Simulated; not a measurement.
## Liquid aqueous KCl at 298 K (187 atoms): cost and accuracy of settings

The cell holds 187 atoms: 59 O, 118 H, 5 K and 5 Cl. Cell: a = 12.675 Å, b = 12.675 Å, c = 12.675 Å, α = 90.0°, β = 90.0°, γ = 90.0°. 59 H2O, 5 K+, 5 Cl- placed at random, at 1.17 g/cm^3; overlaps pushed apart, then 10 ps at 398 K with Joung-Cheatham ions (J. Phys. Chem. B 112, 9020 (2008)); SPC/E water (Berendsen, Grigera and Straatsma, J. Phys. Chem. 91, 6269 (1987)). Snapshot after 20 ps at 298 K and fixed volume. The density is a measured one.

* method: Kohn-Sham DFT, PBE, PAW (set soft_2), plane waves (and 5 further levels or steps)
* program: unnamed code
* settings of one run: cutoff 420 eV, 1×1×1 k-mesh, Gaussian occupations, smearing width 0.025 eV, threads 16, repeats 1×1×1, PAW set soft 2
* cost: 8 runs, 5 min in all on 16 threads of Arm Neoverse V2, shared host (the runs of this entry)
* notes: One k-point samples the zone, so gaps and level spacings can miss the band edges. The program’s warnings: xc potential rough in thin density. Between filled and empty levels lie 3.72 eV (at Γ alone); a semilocal functional tends to put such gaps too low. In a disordered cell it changes from sample to sample and from frame to frame. The pressure of a single frame lacks the kinetic term. Only the Γ point is sampled, in a cell whose shortest periodic width is 13 Å.
* free energy per atom: -259.2451 eV/atom
* pressure: -1.233 GPa
* r.m.s. force component: 0.5489 eV/Å
* spacing of highest filled and lowest empty level: 3.716 eV
* wall time of the 8 DFT runs: 5 min

Tightening the reference moves its forces by 1.1 % with a cutoff of 500 eV, so it isn't converged in the basis. No finished run tests a denser k-mesh on its own, so convergence there is open. Of the other numerical variants, cutoff 300 eV (3.3 %) lies over 1 %. Hamiltonian.dispersion = "d4", hamiltonian.pseudopotentials.kind = "paw" and hamiltonian.pseudopotentials.source = "dft" (2.8 %) is in doubt, since the dispersion model switches parameters near this geometry. Among the changes of functional, dispersion, potentials or spin set against this reference that can be judged, functional PBE0 moves the forces most, by 349 meV/Å r.m.s. (64 %). Left aside here: hamiltonian.dispersion = "d4", hamiltonian.pseudopotentials.kind = "paw" and hamiltonian.pseudopotentials.source = "dft" (16 meV/Å).

[Hosts, paths, dates, database ids (printed as entryN), source tags and the programs' standing remarks are cut or masked in the printed files.]
